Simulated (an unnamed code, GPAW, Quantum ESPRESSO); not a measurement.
# Monolayer T-TiI2: surface electronic structure, part 7 of 7

Aim: the bands that angle-resolved photoemission would see on monolayer T-TiI2, and the vacuum level. Spin–orbit coupling is left out of the bands unless a step names it.

unnamed code, Quantum ESPRESSO 7.5 and GPAW 26.7.0; DFT, LDA, plane-wave PAW, default files, scalar-relativistic (the session's first sound run).

So far, work function, upper face (eV): step 3 (relaxation, LDA) 3.72; step 4 (bands by layer, LDA) 3.72; step 5 (with PBEsol) 3.51; step 7 (Quantum ESPRESSO: planar potential) 3.74.

## (10) The same cell in GPAW

This step: DFT, LDA, PAW datasets of GPAW, plane waves, scalar-relativistic (GPAW 26.7.0).

GPAW, with its own PAW datasets and plane waves, is a further check on the main run's cell.

run.py

```python
import json
import numpy as np
from ase import Atoms
from ase.parallel import paropen
from gpaw import GPAW, PW, FermiDirac, Mixer, MixerDif, setup_paths

atoms = Atoms(['I', 'Ti', 'I'],
              cell=[[3.86044, -0.0, 0.0], [-1.93022, 3.343239, 0.0], [0.0, 0.0, 18.526506]],
              scaled_positions=[[0.333333, 0.666667, 0.589723], [-0.0, -0.0, 0.5], [0.666667, 0.333333, 0.410277]],
              pbc=(True, True, True))
params = dict(mode=PW(420),
              xc='LDA',
              kpts={'size': (12, 12, 1), 'gamma': True},
              occupations=FermiDirac(0.05),
              nbands=-8,
              maxiter=200,
              txt='gs.txt',
              mixer=Mixer(0.05, 8, 80))
atoms.calc = calc = GPAW(**params)
atoms.get_potential_energy()
ef = calc.get_fermi_level()
nk, ns = len(calc.get_ibz_k_points()), calc.get_number_of_spins()
out = dict(free=atoms.get_potential_energy(force_consistent=True), ef=ef, nel=calc.get_number_of_electrons(), cell=atoms.cell[:], frac=atoms.get_scaled_positions(wrap=False),
           eig=[[calc.get_eigenvalues(k, s) for k in range(nk)] for s in range(ns)], forces=atoms.get_forces(apply_constraint=False))
out['v'] = calc.get_electrostatic_potential().mean(axis=(0, 1))
out['site_potential'] = calc.get_atomic_electrostatic_potentials()
dos = calc.dos(shift_fermi_level=False)
e = ef + np.arange(-30, 12, 0.05)
out['e'], out['dos'] = e - ef, dos.raw_dos(e, width=0.15)
kpts = [[0.333333, 0.333333, 0.0], [0.316667, 0.316667, 0.0], [0.3, 0.3, 0.0], [0.283333, 0.283333, 0.0], ..., [0.35, 0.3, 0.0]]  # list cut here
bands = calc.fixed_density(kpts=kpts, symmetry='off', txt='bands.txt', convergence={'bands': -2})
out['band_e'] = [[bands.get_eigenvalues(k, s) for k in range(len(kpts))] for s in range(ns)]
bands.write('bands.gpw', mode='all')
with paropen('out.json', 'w') as f:
    json.dump(out, f, default=lambda a: a.tolist())
```

The run is started by

```
$ OMP_NUM_THREADS=1 mpirun -n 4 gpaw python run.py > run.log
```

Numbers of over 12 decimals in the logs are rounded to 6 here.

Output:

```text
__  _  _
 | _ |_)|_||  |
 |__||  | ||/\| - 26.7.0

units:  Angstrom and eV
cores:  4
OpenMP: True

Versions:

Paths:

Git-hashes:

OMP_NUM_THREADS: 1

Environment variables:
  GPAW_CPUPY:          False
  GPAW_DEBUG:          False
  GPAW_MPI_BACKEND:    cgpaw
  GPAW_MPI_OPTIONS:    None
  GPAW_NO_C_EXTENSION: False
  GPAW_NO_GPU_MPI:     False
  GPAW_TRACE:          False
  GPAW_USE_GPUS:       False

Input parameters:
  mode=PW(ecut=420.0),
  kpts=MonkhorstPack(size=(12, 12, 1), gamma=True),
  maxiter=200,
  mixer=Pulay(name='pulay', nmaxold=8, beta=0.05, weight=80, sigma=0.015, g_ss=None),
  nbands=-8,
  occupations=Occupations(name='fermi-dirac', width=0.05, fixmagmom=False),
  xc=XC(name='LDA')

Diagonalizing LCAO Hamiltonian
Converting LCAO to pw mode

         I

       Ti

             I

Atoms  # Å, Bohr magnetons
|   | symbol |         x |        y |         z |    initial magnetic moments |
|---|--------|-----------|----------|-----------|-----------------------------|
| 0 |      I | -0.000002 | 2.228827 | 10.925507 | ( 0.0000,  0.0000,  0.0000) |
| 1 |     Ti |  0.000000 | 0.000000 |  9.263253 | ( 0.0000,  0.0000,  0.0000) |
| 2 |      I |  1.930222 | 1.114412 |  7.600999 | ( 0.0000,  0.0000,  0.0000) |

Unit cell  # Å
| periodic |         x |         y |         z |   lengths |     angles |
|----------|-----------|-----------|-----------|-----------|------------|
|      yes |  3.860440 | -0.000000 |  0.000000 |  3.860440 |  90.000000 |
|      yes | -1.930220 |  3.343239 |  0.000000 |  3.860440 |  90.000000 |
|      yes |  0.000000 |  0.000000 | 18.526506 | 18.526506 | 120.000001 |

Number of symmetries: 2
Symmetry operations  # r_c * U_cc + t_c -> r_c
|   | kind |            matrix            |
|---|------|------------------------------|
| 0 |  E   |  1, 0, 0,  0, 1, 0,  0, 0, 1 |
| 1 |  i   | -1, 0, 0,  0,-1, 0,  0, 0,-1 |

BZ-sampling:
  Number of BZ points: 144
  Number of IBZ points: 74

  Monkhorst-Pack size: [12, 12, 1]
  Monkhorst-Pack shift: [0.041667, 0.041667, 0.0]

K-points  # in reciprocal-cell coordinates
|     |                                coordinates |     weight |
|-----|--------------------------------------------|------------|
|   0 | ( -0.00000000,  -0.00000000,   0.00000000) | 0.00694444 |
|   1 | ( -0.00000000,   0.08333333,   0.00000000) | 0.01388889 |
|   2 | ( -0.00000000,   0.16666667,   0.00000000) | 0.01388889 |
|   3 | ( -0.00000000,   0.25000000,   0.00000000) | 0.01388889 |
|   4 | ( -0.00000000,   0.33333333,   0.00000000) | 0.01388889 |
|   5 | ( -0.00000000,   0.41666667,   0.00000000) | 0.01388889 |
|   6 | ( -0.00000000,   0.50000000,   0.00000000) | 0.00694444 |
|   7 | (  0.08333333,  -0.41666667,   0.00000000) | 0.01388889 |
|   8 | (  0.08333333,  -0.33333333,   0.00000000) | 0.01388889 |
|   9 | (  0.08333333,  -0.25000000,   0.00000000) | 0.01388889 |
| ... |                                            |            |
|  73 | (  0.50000000,   0.50000000,   0.00000000) | 0.00694444 |

Plane wave coefficients: 4715
Cutoff: 420.0 eV

Spin-components: 1 (collinear spins)
Bands:           21
Projectors:      16
Spin-degeneracy: 2
Datatype:        complex128

  Storage: CPU
  Wave functions: 116_686_752 bytes (29_171_688 per core)
  Projectors: 127_799_776 bytes (31_949_944 per core)

Parallelization:
  kpt:    4
  domain: 1
  band:   1

Density:
  Valence electrons: 26.0
  Components: 1
  Grid points: [20 20 90]
  Charge: 0.0  # |e|

Potential:
  Grid points: [20 20 90]

species:
  I:
    name:    Iodine
    Z:       53.0
    valence: 7
    core:    46
    charge:  0.0  # [|e|]
    file:    I.LDA.gz
    compensation charges:
      type: gauss
      rc: 0.37  # [Å]
      lmax: 2
    cutoffs:
      filter: 2.06  # [Å]
      core: 2.90  # [Å]
    projectors
    | kind |    occ | energy [eV] | rcut [Å] |
    |------|--------|-------------|----------|
    |   5s |  2.000 |     -17.626 |    1.164 |
    |   5p |  5.000 |      -7.241 |    1.164 |
    |    s |        |       9.585 |    1.164 |
    |    p |        |      19.970 |    1.164 |
    |    d |        |       0.000 |    1.164 |

    Using partial waves for I as LCAO basis

  Ti:
    name:    Titanium
    Z:       22.0
    valence: 12
    core:    10
    charge:  0.0  # [|e|]
    file:    Ti.LDA.gz
    compensation charges:
      type: gauss
      rc: 0.38  # [Å]
      lmax: 2
    cutoffs:
      filter: 2.23  # [Å]
      core: 1.02  # [Å]
    projectors
    | kind |    occ | energy [eV] | rcut [Å] |
    |------|--------|-------------|----------|
    |   3s |  2.000 |     -62.257 |    1.270 |
    |   4s |  2.000 |      -4.593 |    1.270 |
    |   3p |  6.000 |     -38.791 |    1.058 |
    |   4p |  0.000 |      -1.536 |    1.058 |
    |   3d |  2.000 |      -4.463 |    1.058 |
    |    d |        |      22.748 |    1.058 |

    Using partial waves for Ti as LCAO basis

Reference energy: -409940.919517  # eV

eigensolver:
  PPCG
  Converge bands: occupied
  niter=2

density mixing:
  Pulay-Mixer
  Linear mixing parameters: 0.05
  Old densities: 8
  Fourier metric: weight=80, sigma=0.015

occupation numbers:
  Fermi-Dirac:
    width: 0.0500  # eV

poisson solver:
  ecut: 3360.0  # eV

xc functional:
  name: None

convergence criteria:
- Maximum [total energy] change in last 3 cyles: 0.0005 eV / valence electron
- Maximum integral of absolute [dens]ity change: 0.0001 electrons / valence electron
- Maximum integral of absolute [eigenst]ate change: 4e-08 eV^2 / valence electron
maximum number of iterations: 200

SCF iterations
|iter     |      energy | eigst |  dens |
|---------|-------------|-------|-------|
|iter:   1|  -13.634016 | +0.09 |       |
|iter:   2|  -13.474955 | -1.61 | -1.20 |
|iter:   3|  -13.306735 | -1.74 | -1.31 |
|iter:   4|  -13.285777 | -2.66 | -1.53 |
|iter:   5|  -13.268291 | -2.11 | -1.68 |
|iter:   6|  -13.268977 | -3.65 | -2.02 |
|iter:   7|  -13.265411c| -2.44 | -2.11 |
|iter:   8|  -13.263920c| -3.82 | -2.41 |
|iter:   9|  -13.263211c| -3.35 | -2.55 |
|iter:  10|  -13.263133c| -4.36 | -3.08 |
|iter:  11|  -13.263135c| -5.26 | -3.18 |
|iter:  12|  -13.263132c| -5.72 | -3.74 |
|iter:  13|  -13.263134c| -6.13 | -4.20c|
|iter:  14|  -13.263132c| -6.52 | -4.22c|
|iter:  15|  -13.263132c| -7.38 | -4.83c|
|iter:  16|  -13.263132c| -7.54c| -4.82c|

Converged in 16 steps
Energy contributions relative to reference atoms: (reference = -409940.919517)

Energy contributions:
  Kinetic:          19.121057
  Coulomb:         -16.681690
  Zero:             -0.110706
  External:          0.000000
  Xc:              -15.579506
  Entropy:          -0.024573
  Spinorbit:         0.000000
  ----------------------------
  Free energy:     -13.275418
  Extrapolated:    -13.263132

dipole moment: (-6.126151, -10.610804, 0.000165)  # |e|*Ang

Fermi level: 0.140
Eigenvalues  # (at kpt = [-0.000, -0.000, 0.000])
| band index |      eig [eV] | occ [0-2] |
|------------|---------------|-----------|
|          0 |       -56.933 |     2.000 |
|        ... |               |           |
|          7 |        -3.594 |     2.000 |
|          8 |        -3.558 |     2.000 |
|          9 |        -3.558 |     2.000 |
|         10 |        -2.108 |     2.000 |
|         11 |        -2.108 |     2.000 |
|         12 |        -0.059 |     1.964 |
|         13 |        -0.059 |     1.964 |
|         14 |         0.062 |     1.655 |
|         15 |         1.750 |     0.000 |
|         16 |         1.751 |     0.000 |
|         17 |         2.634 |     0.000 |
|         18 |         3.421 |     0.000 |
|         19 |         3.449 |     0.000 |
|         20 |         3.960 |     0.000 |

No gap
No difference between direct/indirect transitions

Forces  # eV/Ang
|        x |        y |        z |
|----------|----------|----------|
|  0.00001 | -0.00004 |  0.14844 |  # I    0
|  0.00000 |  0.00000 |  0.00000 |  # Ti   1
| -0.00001 |  0.00004 | -0.14844 |  # I    2

```

Numbers from this step:

```yaml
free_energy: -13.28 eV
fermi_energy: 0.1403 eV
work_function_upper_face: 3.718 eV
work_function_lower_face: 3.718 eV
dos_at_the_fermi_level: 3.024 states/eV/cell
```

A(k,E), total over k along the path and E. Zero: Fermi level.

Ten even steps from '_' (0.03 eV⁻¹) to '@' (4.88 eV⁻¹), each cell a mean:
```
**==::....----::::--++******++==----==****==------==----++**
::----========++++==::..__..::--====--..............::----::
==============--::..__________....::==++****************++==
######**==--::--======::..::--****++==::..............::**##
____..::--++++******%%@@@@@@%%++--..________________::--..__
______________________............------::::....::--..______
________________________________________....::::..__________
____________________________________________________________
________________________....________________________________
__________________..--******--..____________________________
________________::--==..__..------::________________________
____________::++==++==......--++--====--::......____________
______..--++++==**++++##@@##++++**++******++======::________
**++====++++==----..----::----..--::..::--++######@@%%******
::==**##++::::--..--..______..--::::::__..--======++##++==::
----------------::______________::--------..________..------
====::..::====::__________________..==--..____________..====
##++++++++==::----::..______..::------====--------------++##
....::::__________..::------::..________::--........::--::..
__________________________________________..------::..______
____________________________________________________________
____________________________________________________________
```
Columns: k along the path (Å⁻¹) from 0 to 2.57; rows upwards: E (eV) from -7.7 to 1.71.

Peaks of A(k,E) at the labelled points: for each region the eleven nearest the zero at most, each over 6 % of that point's highest, and the highest may be left out; weight and spread sum the levels within three half widths or 0.3 eV, so near peaks share levels. Peaks of the spectral function, the first 40 of 54 rows:

```
point  weight on  E (eV)  A (1/eV)  weight near the peak  rms spread of levels (eV)
    K      total   -5.82     4.436                     3                      0.102
    K      total   -5.62     6.985                     3                      0.102
    K      total   -4.82     3.472                     1                          0
    K      total   -4.18     6.443                     2                          0
    K      total    0.44     7.473                     3                      0.069
    K      total    1.46     6.448                     2                          0
    K        top   -5.82     1.485                 0.984                      0.103
    K        top   -5.62     2.261                 0.984                      0.103
    K        top   -4.82     1.371                 0.403                          0
    K        top   -4.18      1.89                 0.584                          0
    K        top    0.44     0.695                 0.254                      0.062
    K        top    1.46     1.052                 0.328                          0
    K     middle   -5.62     0.837                 0.325                      0.092
    K     middle   -4.18     1.193                 0.375                          0
    K     middle    0.44     4.484                 1.788                      0.068
    K     middle    1.46     2.751                  0.85                          0
    Γ      total   -6.18     3.202                     1                          0
    Γ      total    -3.7     9.253                     3                      0.017
    Γ      total   -2.24       6.4                     2                          0
    Γ      total   -0.18     7.745                     3                      0.057
    Γ      total    1.62     6.397                     2                          0
    Γ        top   -6.18     0.838                 0.261                          0
    Γ        top   -3.72     2.632                 0.852                      0.017
    Γ        top   -2.24     2.487                 0.781                          0
    Γ        top    -0.1     0.798                 0.317                      0.059
    Γ        top    1.62     1.701                 0.532                          0
    Γ     middle   -6.18     0.948                 0.297                          0
    Γ     middle    -3.7     1.609                 0.514                      0.014
    Γ     middle    -0.2     3.801                 1.346                      0.048
    Γ     middle    1.62     2.299                 0.723                          0
    M      total   -4.32     4.644                     2                       0.07
    M      total   -4.22     4.779                     3                      0.173
    M      total   -3.94     3.952                     2                      0.138
    M      total   -3.56     3.516                     1                          0
    M      total   -0.88     3.232                     1                          0
    M      total     0.6     3.778                     2                      0.115
    M      total    0.82     3.791                     2                      0.115
    M      total    1.72     3.742                     2                      0.124
    M        top   -6.64     1.061                 0.325                          0
    M        top   -5.94     1.171                  0.36                          0
```

From the Fermi level. Planar mean, electrostatic potential against z:

z (Å), planar mean, electrostatic potential (eV) and a bar from the least value:
```
      0.0        3.7 ##############################
      0.5        3.7 ##############################
      1.0        3.7 ##############################
      1.5        3.7 ##############################
      2.0        3.7 ##############################
      2.5        3.7 ##############################
      3.0        3.7 ##############################
      3.5        3.7 ##############################
      4.0        3.7 ##############################
      4.5        3.7 ##############################
      5.0        3.7 ##############################
      5.5        3.6 ##############################
      6.0        3.2 #############################
      6.5        1.4 ###########################
      7.0       -5.5 #################
      7.5      -17.9 
      8.0      -11.9 #########
      8.5       -4.8 ##################
      9.0       -9.3 ############
      9.5       -9.7 ############
     10.0       -4.7 ##################
     10.5      -11.2 ##########
     11.0      -18.2 
     11.5       -6.2 ################
     12.0        1.2 ###########################
     12.5        3.1 #############################
     13.0        3.6 ##############################
     13.5        3.7 ##############################
     14.0        3.7 ##############################
     14.5        3.7 ##############################
     15.0        3.7 ##############################
     15.5        3.7 ##############################
     16.0        3.7 ##############################
     16.5        3.7 ##############################
     17.0        3.7 ##############################
     17.5        3.7 ##############################
     18.0        3.7 ##############################
```

The DOS has structure finer than the step of the table below, so its rows give means over 0.5 eV, whole bins alone (the curve runs from -16.5 to 3 eV). Peaks (eV: height): -14.20: 7.72, -5.70: 5.33, -3.80: 5.99, 0.60: 6.12, 1.20: 4.68.

DOS against E, zero at the Fermi level; means over each step:

E (eV), DOS (states/eV/cell) and a bar:
```
    -16.0       0.00 
    -15.5       0.05 
    -15.0       0.92 #####
    -14.5       3.55 ###################
    -14.0       3.47 ##################
    -13.5       0.00 
    -13.0       0.00 
    -12.5       0.00 
    -12.0       0.00 
    -11.5       0.00 
    -11.0       0.00 
    -10.5       0.00 
    -10.0       0.00 
     -9.5       0.00 
     -9.0       0.00 
     -8.5       0.00 
     -8.0       0.00 
     -7.5       0.00 
     -7.0       0.03 
     -6.5       1.01 #####
     -6.0       3.34 ##################
     -5.5       2.73 ###############
     -5.0       2.05 ###########
     -4.5       3.94 #####################
     -4.0       5.64 ##############################
     -3.5       3.83 ####################
     -3.0       0.89 #####
     -2.5       0.48 ###
     -2.0       0.05 
     -1.5       0.00 
     -1.0       0.41 ##
     -0.5       2.09 ###########
      0.0       3.23 #################
      0.5       5.07 ###########################
      1.0       3.13 #################
      1.5       4.19 ######################
      2.0       1.88 ##########
      2.5       0.18 #
```

Levels are drawn here with a half width of 0.1 eV, so heights of A(k,E) don't compare between steps with other widths.

## (11) Cross-check between programs

Same cell, functional and SCF mesh; potentials, basis and cutoffs are each program's own. Levels count from each run's own zero.

```
                      quantity  unnamed    QE   GPAW
work function, upper face (eV)    3.72   3.74   3.72
               level at K (eV)   -4.17  -4.17  -4.19
               level at K (eV)    0.29   0.29   0.30
               level at K (eV)    0.44   0.44   0.44
               level at K (eV)    1.45   1.46   1.46
               level at Γ (eV)   -2.22  -2.22  -2.25
               level at Γ (eV)   -0.20  -0.20  -0.20
               level at Γ (eV)   -0.08  -0.08  -0.08
               level at Γ (eV)    1.61   1.62   1.61
               level at M (eV)   -0.87  -0.88  -0.88
               level at M (eV)    0.59   0.59   0.59
               level at M (eV)    0.82   0.82   0.82
               level at M (eV)    1.72   1.73   1.72
```

## (12) What came out

```
work function : 3.72 eV
```

What this shows: The Fermi level of monolayer T-TiI2 lies 3.72 eV below the vacuum. At 21.2 eV the valence spectrum has its highest listed peaks within 10.8 eV at 0.2 eV (Ti 3d), 3.9 eV (I 5p) and 5.7 eV (I 5p). At 1486.7 eV the valence spectrum has its highest listed peaks within 13 eV at 3.9 eV (I 5p) and 5.8 eV (I 5p). The shell named is the one with most of the intensity, cross sections included, not always the one with most states there. In the main run, from 1486.7 eV towards hard X-rays the I 5s share grows by 16 points, as its cross section falls more slowly with photon energy than those of the shells it gains on. With PBEsol, the work function moves from 3.72 to 3.51 eV. The plane-wave programs agree on the work function, upper face to 0.02 eV. Over the 12 levels in this table, those of QE differ from the unnamed code's by 0.003 eV on average and 0.007 eV at most, matching each to the nearest level within 0.3 eV. Over the 12 levels in this table, those of GPAW differ from the unnamed code's by 0.006 eV on average and 0.027 eV at most, matching each to the nearest level within 0.3 eV. The structure comes from a computed Materials Project entry, not from a measurement. The in-plane lattice is the parent's, not this functional's own. Small or evenly spaced maxima in the DOS and spectra can be ripples of the k-mesh. Spin–orbit coupling is left out, which matters for the heavy atoms here.

[Logs are printed without paths, hosts, clocks, repeated set-up lines and the standing remarks that a program may print on its own settings, such as how far it seeks lower states.]

[Hosts, paths, dates, database ids (printed as entryN), source tags and the programs' standing remarks are cut or masked in the printed files.]

[Maps of the electrostatic potential energy from the unnamed code leave out the sawtooth potential of an applied field or a dipole correction, so their vacuum need not be flat; work functions include it.]
